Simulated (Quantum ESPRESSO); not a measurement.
## CeBPt3 with and without spin polarisation

Wanted: the size of the moments of CeBPt3 in the parallel state.

Main program and level: Quantum ESPRESSO 7.5; PBE with U = 6 eV on Ce f (atomic projectors); plane waves with SSSP 1.3 efficiency PBE potentials, no spin-orbit coupling.

## 1. The starting structure

Symmetry: P4mm, No. 99, tetragonal system. The conventional cell has a = 4.004 Å, b = 4.004 Å, c = 5.075 Å, α = 90.00°, β = 90.00°, γ = 90.00°. Nearest to Ce lie 8 Pt at 2.90 to 3.15 Å and 4 B at 3.26 Å. B has 6 Pt at 2.16 to 2.84 Å and 4 Ce at 3.26 Å nearest. Nearest to Pt lie 2 B at 2.23 to 2.84 Å and 4 Pt at 2.85 Å and 4 Ce at 2.90 Å. Nearest to Pt lie 2 B at 2.16 Å and 6 Pt at 2.83 to 2.85 Å and 2 Ce at 3.15 Å. Farther neighbours are not listed.

The cell comes from the Crystallography Open Database.

## 2. Run 1 (ferro +)

The signs are those of the starting moments on the seeded atoms, the atoms that are given a moment.

pw.in

```
&CONTROL
  calculation = 'scf'
  prefix = 'pwscf'
  outdir = './tmp'
  pseudo_dir = './pseudo'
  disk_io = 'nowf'
/
&SYSTEM
  ibrav = 0
  celldm(1) = 8
  nat = 5
  ntyp = 3
  ecutwfc = 50
  ecutrho = 400
  nbnd = 42
  occupations = 'smearing'
  smearing = 'fd'
  degauss = 0.00734986
  nspin = 2
  starting_magnetization(1) = 0.0833
  starting_magnetization(2) = 0
  starting_magnetization(3) = 0
/
&ELECTRONS
  conv_thr = 1d-08
  electron_maxstep = 150
  mixing_beta = 0.3
/
ATOMIC_SPECIES
Ce    140.1160 Ce.paw.z_12.atompaw.wentzcovitch.v1.2.upf
B      10.8100 b_pbe_v1.4.uspp.F.UPF
Pt    195.0840 pt_pbe_v1.4.uspp.F.UPF
CELL_PARAMETERS alat
   0.9458858765778    0.0000000000000    0.0000000000000
   0.0000000000000    0.9458858765778    0.0000000000000
   0.0000000000000    0.0000000000000    1.1989060317193
ATOMIC_POSITIONS crystal
Ce      0.0000000000    0.0000000000    0.0000000000
B       0.5000000000    0.5000000000    0.6800000000
Pt      0.5000000000    0.5000000000    0.1201000000
Pt      0.0000000000    0.5000000000    0.5209000000
Pt      0.5000000000    0.0000000000    0.5209000000
K_POINTS automatic
8 8 8 0 0 0
HUBBARD {atomic}
U Ce-4f 6.0000
```

The run is started by

```
$ OMP_NUM_THREADS=1 mpirun -n 4 pw.x -nk 4 -in pw.in > pw.out
```

Log:

```text
Program PWSCF v.7.5 starts

     file Ce.paw.z_12.atompaw.wentzcovitch.v1.2.upf: wavefunction(s)  6S 0P 5D 0D 4F 0F renormalized
     Message from routine setup:
     using ibrav=0 with symmetry is DISCOURAGED, use correct ibrav instead

     K-points division:     npool     =       4
     Subspace diagonalization in iterative solution of the eigenvalue problem:

     G-vector sticks info
     --------------------
     sticks:   dense  smooth     PW     G-vecs:    dense   smooth      PW
     Sum        1829     917    277                74073    26215    4259

     Using Slab Decomposition

     bravais-lattice index     =            0
     lattice parameter (alat)  =       8.0000  a.u.
     unit-cell volume          =     549.2026 (a.u.)^3
     number of atoms/cell      =            5
     number of atomic types    =            3
     number of electrons       =        63.00
     number of Kohn-Sham states=           42
     kinetic-energy cutoff     =      50.0000  Ry
     charge density cutoff     =     400.0000  Ry
     scf convergence threshold =      1.0E-08
     mixing beta               =       0.3000
     number of iterations used =            8  plain     mixing
     Exchange-correlation=  SLA  PW   PBX  PBC
                           (   1   4   3   4   0   0   0)
     Hubbard projectors: atomic
     Hubbard parameters of DFT+U (Dudarev formulation) in eV:
     U(Ce-4f) =  6.0000

     Internal variables: lda_plus_u =T, lda_plus_u_kind = 0

     Internal variables: orbital_resolved =F, hub_pot_fix =F, apply_U = F

     celldm(1)=   8.000000  celldm(2)=   0.000000  celldm(3)=   0.000000
     celldm(4)=   0.000000  celldm(5)=   0.000000  celldm(6)=   0.000000

     crystal axes: (cart. coord. in units of alat)
               a(1) = (   0.945886   0.000000   0.000000 )
               a(2) = (   0.000000   0.945886   0.000000 )
               a(3) = (   0.000000   0.000000   1.198906 )

     reciprocal axes: (cart. coord. in units 2 pi/alat)
               b(1) = (  1.057210  0.000000  0.000000 )
               b(2) = (  0.000000  1.057210  0.000000 )
               b(3) = (  0.000000  0.000000  0.834094 )

     PseudoPot. # 1 for Ce read from file:
     Ce.paw.z_12.atompaw.wentzcovitch.v1.2.upf
     Pseudo is Projector augmented-wave + core cor, Zval = 12.0
     Generated using ATOMPAW code
     Shape of augmentation charge: BESSEL
     Using radial grid of 1102 points,  8 beta functions with:
                l(1) =   0
                l(2) =   0
                l(3) =   1
                l(4) =   1
                l(5) =   2
                l(6) =   2
                l(7) =   3
                l(8) =   3
     Q(r) pseudized with 0 coefficients

     PseudoPot. # 2 for B  read from file:
     b_pbe_v1.4.uspp.F.UPF
     Pseudo is Ultrasoft + core correction, Zval =  3.0
     Generated by new atomic code, or converted to UPF format
     Using radial grid of  781 points,  4 beta functions with:
                l(1) =   0
                l(2) =   0
                l(3) =   1
                l(4) =   1
     Q(r) pseudized with  8 coefficients,  rinner =    1.100   1.100   1.100

     PseudoPot. # 3 for Pt read from file:
     pt_pbe_v1.4.uspp.F.UPF
     Pseudo is Ultrasoft + core correction, Zval = 16.0
     Generated by new atomic code, or converted to UPF format
     Using radial grid of  985 points,  6 beta functions with:
                l(1) =   0
                l(2) =   0
                l(3) =   1
                l(4) =   1
                l(5) =   2
                l(6) =   2
     Q(r) pseudized with  8 coefficients,  rinner =    1.300   1.300   1.300
                                                       1.300   1.300

     atomic species   valence    mass     pseudopotential
     Ce               12.00   140.11600     Ce( 1.00)
     B                 3.00    10.81000     B ( 1.00)
     Pt               16.00   195.08400     Pt( 1.00)

     Starting magnetic structure
     atomic species   magnetization
     Ce              0.083
     B               0.000
     Pt              0.000

      8 Sym. Ops. (no inversion) found

   Cartesian axes

     site n.     atom                  positions (alat units)
         1        Ce     tau(   1) = (   0.0000000   0.0000000   0.0000000  )
         2        B      tau(   2) = (   0.4729429   0.4729429   0.8152561  )
         3        Pt     tau(   3) = (   0.4729429   0.4729429   0.1439886  )
         4        Pt     tau(   4) = (   0.0000000   0.4729429   0.6245102  )
         5        Pt     tau(   5) = (   0.4729429   0.0000000   0.6245102  )

     number of k points=    75  Fermi-Dirac smearing, width (Ry)=  0.0073
                       cart. coord. in units 2pi/alat
        k(    1) = (   0.0000000   0.0000000   0.0000000), wk =   0.0019531
        k(    2) = (   0.0000000   0.0000000   0.1042617), wk =   0.0039062
        k(    3) = (   0.0000000   0.0000000   0.2085234), wk =   0.0039062
        k(    4) = (   0.0000000   0.0000000   0.3127851), wk =   0.0039062
        k(    5) = (   0.0000000   0.0000000  -0.4170469), wk =   0.0019531
        [... 70 further k-points ...]

     Dense  grid:    74073 G-vectors     FFT dimensions: (  50,  50,  64)

     Smooth grid:    26215 G-vectors     FFT dimensions: (  36,  36,  45)

     Generating pointlists ...
     new r_m :   0.2822 (alat units)  2.2577 (a.u.) for type    1
     new r_m :   0.2104 (alat units)  1.6829 (a.u.) for type    2
     new r_m :   0.2104 (alat units)  1.6829 (a.u.) for type    3

     Initial potential from superposition of free atoms

     starting charge      61.4927, renormalised to      63.0000

     negative rho (up, down):  2.825E-01 2.827E-01

     STARTING HUBBARD OCCUPATIONS:

     =================== HUBBARD OCCUPATIONS ===================
     ------------------------ ATOM    1 ------------------------
     Tr[ns(  1)] (up, down, total) =   1.00000  0.00000  1.00000
     Atomic magnetic moment for atom   1 =   1.00000
     [... lines left out ...]
     Number of occupied Hubbard levels =    1.0000

     Atomic wfc used for Hubbard projectors are NOT orthogonalized

     Starting wfcs are   72 randomized atomic wfcs
     Checking if some PAW data can be deallocated...

     Self-consistent Calculation

     iteration #  1     ecut=    50.00 Ry     beta= 0.30
     Davidson diagonalization with overlap
     ethr =  1.00E-02,  avg # of iterations =  2.0

     =================== HUBBARD OCCUPATIONS ===================
     ------------------------ ATOM    1 ------------------------
     Tr[ns(  1)] (up, down, total) =   2.17659  0.32194  2.49854
     Atomic magnetic moment for atom   1 =   1.85465
     [... lines left out ...]
     Number of occupied Hubbard levels =    2.4985

     negative rho (up, down):  2.678E-01 2.680E-01

     total energy              =   -1117.30794562 Ry
     estimated scf accuracy    <      10.41037982 Ry

     total magnetization       =     2.02 Bohr mag/cell
     absolute magnetization    =     2.21 Bohr mag/cell

     iteration #  2     ecut=    50.00 Ry     beta= 0.30
     Davidson diagonalization with overlap
     ethr =  1.00E-02,  avg # of iterations =  4.8

     negative rho (up, down):  2.685E-01 2.687E-01

     total energy              =   -1120.67478826 Ry
     estimated scf accuracy    <       5.36053654 Ry

     total magnetization       =     0.03 Bohr mag/cell
     absolute magnetization    =     0.15 Bohr mag/cell

     iteration #  3     ecut=    50.00 Ry     beta= 0.30
     Davidson diagonalization with overlap
     ethr =  8.51E-03,  avg # of iterations =  1.3

     negative rho (up, down):  2.670E-01 2.672E-01

     total energy              =   -1120.47944185 Ry
     estimated scf accuracy    <       1.50066768 Ry

     total magnetization       =     0.10 Bohr mag/cell
     absolute magnetization    =     0.16 Bohr mag/cell

     [... further iterations left out ...]

     iteration # 27     ecut=    50.00 Ry     beta= 0.30
     Davidson diagonalization with overlap
     ethr =  3.25E-08,  avg # of iterations =  1.9

     negative rho (up, down):  2.628E-01 2.664E-01

     total energy              =   -1120.64361571 Ry
     estimated scf accuracy    <       0.00003582 Ry

     total magnetization       =     0.96 Bohr mag/cell
     absolute magnetization    =     1.06 Bohr mag/cell

     iteration # 28     ecut=    50.00 Ry     beta= 0.30
     Davidson diagonalization with overlap
     ethr =  3.25E-08,  avg # of iterations =  1.0

     negative rho (up, down):  2.628E-01 2.664E-01

     total energy              =   -1120.64361812 Ry
     estimated scf accuracy    <       0.00000057 Ry

     total magnetization       =     0.95 Bohr mag/cell
     absolute magnetization    =     1.06 Bohr mag/cell

     iteration # 29     ecut=    50.00 Ry     beta= 0.30
     Davidson diagonalization with overlap
     ethr =  8.99E-10,  avg # of iterations =  2.9

     negative rho (up, down):  2.628E-01 2.664E-01

     total energy              =   -1120.64361821 Ry
     estimated scf accuracy    <       0.00000006 Ry

     total magnetization       =     0.95 Bohr mag/cell
     absolute magnetization    =     1.06 Bohr mag/cell

     iteration # 30     ecut=    50.00 Ry     beta= 0.30
     Davidson diagonalization with overlap
     ethr =  9.21E-11,  avg # of iterations =  3.7

     negative rho (up, down):  2.628E-01 2.664E-01

     Magnetic moment per site  (integrated on atomic sphere of radius R)
     atom   1 (R=0.282)  charge=  8.9231  magn=  0.8930
     atom   2 (R=0.210)  charge=  2.1020  magn= -0.0024
     atom   3 (R=0.210)  charge= 11.7953  magn= -0.0196
     atom   4 (R=0.210)  charge= 11.7400  magn= -0.0091
     atom   5 (R=0.210)  charge= 11.7400  magn= -0.0091

     End of self-consistent calculation

     =================== HUBBARD OCCUPATIONS ===================
     ------------------------ ATOM    1 ------------------------
     Tr[ns(  1)] (up, down, total) =   1.03110  0.10318  1.13428
     Atomic magnetic moment for atom   1 =   0.92792
     [... lines left out ...]
     Number of occupied Hubbard levels =    1.1343

     Number of k-points >= 100: set verbosity='high' to print the bands.

     the Fermi energy is    18.9610 ev

!    total energy              =   -1120.64361822 Ry
     estimated scf accuracy    <          1.2E-09 Ry
     smearing contrib. (-TS)   =      -0.01080106 Ry
     internal energy E=F+TS    =   -1120.63281716 Ry

     The total energy is F=E-TS. E is the sum of the following terms:
     one-electron contribution =    -123.01418204 Ry
     hartree contribution      =     111.19769797 Ry
     xc contribution           =    -187.68299583 Ry
     ewald contribution        =    -516.43914576 Ry
     Hubbard energy            =       0.15040200 Ry
     one-center paw contrib.   =    -404.84459349 Ry

     total magnetization       =     0.95 Bohr mag/cell
     absolute magnetization    =     1.06 Bohr mag/cell

     convergence has been achieved in  30 iterations

=------------------------------------------------------------------------------=
   JOB DONE.
=------------------------------------------------------------------------------=
```

The job ended after 5.8 min (4 MPI ranks of Arm Neoverse V1, shared host; peak memory 1.4 GiB; 23 min of CPU time).

Spin moment in the atom's sphere by atom:

```csv
atom,spin moment in the atom's sphere (μB)
Ce1,0.893
B2,-0.002
Pt3,-0.020
Pt4,-0.009
Pt5,-0.009
```

Numbers from this step:

```
smearing term TS       : 0.1470 eV
magnetization          : 0.95 μB
absolute magnetization : 1.055 μB
final state            : ferromagnetic
```

(Part 1 of 2 ends here.)

[Logs and program files are shortened in this print: banners, set-up blocks, solver, clock and traceback lines can be left out without a mark of their own.]

[Logs are printed without paths, hosts, clocks, repeated set-up lines and the standing remarks that a program may print on its own settings, such as how far it seeks lower states.]

[Hosts, paths, dates, database ids (printed as entryN), source tags and the programs' standing remarks are cut or masked in the printed files.]

[Where a cell is said to come from a database of computed structures, the database is the Materials Project.]
